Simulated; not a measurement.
## Sr3SnO (Pm-3m): vibrational entropy S against temperature, fitted and tested on a withheld row

System: Sr3SnO (Pm-3m), 3 Sr, 1 Sn and 1 O in the cell. Cell as run: a = 5.092, b = 5.092, c = 5.092 Å, angles 90.0, 90.0, 90.0°, 5 atoms. From the study “Lattice dynamics of Sr3SnO (Pm-3m)”.

Method: DFT PBEsol, scalar-relativistic, plane waves, PAW; PAW set soft_1. Settings shared by all rows: cutoff 420 eV, 8×8×8 k-mesh, 2×2×2 q-mesh, Methfessel-Paxton occupations, smearing width 0.2 eV, PAW set soft 1. Spin-orbit coupling is left out, which can matter for the heavy elements here. These are harmonic frequencies at zero temperature: anharmonic shifts, linewidths and thermal expansion are left out.

Harmonic thermodynamic functions per atom, from the density of states. Interpolated from a 2×2×2 q mesh.

Results; the value marked ? is withheld:

```
temperature (K)  vibrational entropy S (J/mol-atom/K)
              0                                  0.00
             50                                  6.00
            100                                 15.99
            200                                 30.18
            300                                 39.58
            400                                 46.50
            500                                     ?
            600                                 56.42
            700                                 60.22
            800                                 63.52
            900                                 66.44
           1000                                 69.06
```

Q: Choose a law, fit it, and give the withheld vibrational entropy S (temperature = 500 K).

**Law.** At high temperature the harmonic entropy is S = 3R [ln(T/θ₀) + 1] + b/T², with kθ₀ the geometric mean of ħω, so S − 3R ln T is a straight line in 1/T² (3R = 24.943 J/(mol K), T in K). Only rows from 300 K up are used. In symbols, S − 3R ln T = c0 + c1 (10⁴/T²), with vibrational entropy S in J/mol-atom/K.

**Fit.** Least squares on 7 rows: the means are 0.0371096 for 10⁴/T² and -103.094 for S − 3R ln T; the sums about the means are Sxx = 0.00829651 and Sxy = 0.0456367. So c1 = Sxy/Sxx = 5.5007 and c0 = -103.094 − c1 × 0.0371096 = -103.299.

```
temperature (K)    10⁴/T²  S − 3R ln T  computed     fit  computed − fit
            300   0.11111    -102.6917     39.58  39.584          -0.004
            400    0.0625    -102.9475     46.50  46.492           0.008
            600  0.027778    -103.1412     56.42  56.415           0.005
            700  0.020408    -103.1862     60.22  60.219           0.001
            800  0.015625    -103.2169     63.52  63.524          -0.004
            900  0.012346    -103.2349     66.44  66.444          -0.004
           1000      0.01    -103.2429     69.06  69.059           0.001
```

The intercept is 3R (1 − ln θ₀), so θ₀ = exp(1 − c0/3R) = 171 K, or 119 cm⁻¹.

**Prediction.** At temperature = 500 K, 10⁴/T² = 0.04, the fit gives S − 3R ln T = -103.0790, so the law predicts 51.934 J/mol-atom/K. The computed value is 51.94 J/mol-atom/K, within one unit of its last digit of the prediction. The row lies between fitted rows, so this is an interpolation.

Run time: 4.5 min on 4 threads of Arm Neoverse V2, shared host (DFPT phonons, PBEsol, Sr3SnO, 5 atoms, k-mesh 8×8×8, cutoff 420 eV, q-mesh 2×2×2).

[Logs are printed without paths, hosts, clocks, repeated set-up lines and the standing remarks that a program may print on its own settings, such as how far it seeks lower states.]

[Hosts, paths, dates, database ids (printed as entryN), source tags and the programs' standing remarks are cut or masked in the printed files.]
